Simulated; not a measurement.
The crystal is HfO2 (P2_1/c).

Symmetry: P2_1/c, No. 14, monoclinic system. The conventional cell has a = 5.118 Å, b = 5.186 Å, c = 5.284 Å, α = 90.00°, β = 99.35°, γ = 90.00°. Nearest to Hf lie 7 O at 2.03 to 2.25 Å. O has 4 Hf at 2.14 to 2.25 Å nearest. O has 3 Hf at 2.03 to 2.12 Å nearest. Farther neighbours and most contacts between anions are not listed.

```xyz
12
Lattice="5.1180 0.0000 0.0000 0.0000 5.1857 0.0000 -0.8587 0.0000 5.2139" Properties=species:S:1:pos:R:3 pbc="T T T"
Hf    1.2314    0.2059    1.0845
Hf    3.4573    2.7987    1.5224
Hf    3.0279    4.9798    4.1294
Hf    0.8021    2.3870    3.6914
O     1.8842    3.9313    2.5032
O     2.8045    1.3384    0.1038
O     2.3751    1.2544    2.7107
O     1.4549    3.8473    5.1101
O     0.0821    1.7196    1.8076
O     4.6066    4.3124    0.7993
O     4.1773    3.4661    3.4062
O    -0.3473    0.8733    4.4146
```

The cell and positions come from the Crystallography Open Database and are kept as given unless a step says otherwise. Spin-orbit coupling is left out unless a run names it. PAW set soft_2, made with PBE.

Gaps computed with an electronic-structure code without a self-energy: PBEsol 4.05 eV, PBE 4.15 eV, r2SCAN 4.66 eV and DDH-PBE0 6.10 eV. The mean ε∞ by PBE perturbation theory is 4.86.

What gap should G0W0 on PBE give (4×4×4 mesh, 758 empty bands, screening to 180 eV, default PAW files)?

About 5.70 eV: on its mesh the run moves the gap from 4.15 eV by +1.54 eV. Among the scalar-relativistic levels given, DDH-PBE0 is nearest (+0.40 eV). One-shot corrections scale roughly with one over ε∞, here 0.21. Bands and cutoff are finite, so the gap is not at the basis limit. The miss can reach some tenths of an eV and take either sign; the mesh is an error of its own. The many-body steps are scalar-relativistic: spin-orbit coupling is not in them.

Wall times in the study that this comes from, which may hold more runs than are used here (HfO2, 12 atoms), all on 1 × NVIDIA H100 80GB HBM3 (shared by up to 6 runs) with 3 threads of AMD EPYC 7R13 (Zen 3), shared host:

| run | level | k-mesh | cutoff | empty bands | screening cutoff | frequencies | runs | wall time |
| --- | --- | --- | --- | --- | --- | --- | --- | --- |
| SCF and bands | PBE | 4×4×4 | 420 eV | – | – | – | 1 | 11 s |
| G0W0 | PBE | 2×2×2 to 4×4×4 | 350 eV to 930 eV | 124 to 1124 | 54 eV to 234 eV | contour deformation; plasmon pole | 8 | 10 s to 10 min each |
| SCF and bands | HSE06 | 4×4×4 | 420 eV | – | – | – | 1 | 58 s |
| SCF and bands | r2SCAN | 4×4×4 | 500 eV | – | – | – | 1 | 4.6 s |
| SCF and bands | PBE, spin-orbit | 4×4×4 | 420 eV | – | – | – | 1 | 13 s |
| G0W0 | HSE06 | 4×4×4 | 420 eV | 758 | 180 eV | contour deformation | 1 | 6.6 min |
| SCF and optical response | PBE | 4×4×4 | 420 eV | – | – | – | 1 | 78 s |
| dielectric response | PBE | 4×4×4 | 420 eV | – | – | – | 1 | 73 s |
| G0W0 (altered settings) | PBE | 2×2×2 | 420 eV | 146 | 2 eV | contour deformation | 1 | 14 s |
| SCF and bands | PBE0 | 4×4×4 | 420 eV | – | – | – | 1 | 66 s |
| SCF and bands | LDA | 4×4×4 | 420 eV | – | – | – | 1 | 11 s |
| SCF and bands | PBEsol | 4×4×4 | 420 eV | – | – | – | 1 | 9.4 s |
| G0W0 | PBEsol | 4×4×4 | 420 eV | 758 | 180 eV | contour deformation | 1 | 2.6 min |
| SCF and bands | dielectric-dependent PBE0 | 4×4×4 | 420 eV | – | – | – | 1 | 83 s |

[Paths, hosts, dates, memory and timing lines, banners, echoed tables and standing remarks are left out of the program output.]

[Logs are printed without paths, hosts, clocks, repeated set-up lines and the standing remarks that a program may print on its own settings, such as how far it seeks lower states.]

[Runs of the session that timed out or met a known fault of the program may be left out.]

[Cells called generated may have been cut or substituted from an entry of the Crystallography Open Database or the Materials Project.]

[Hosts, paths, dates, database ids (printed as entryN), source tags and the programs' standing remarks are cut or masked in the printed files.]
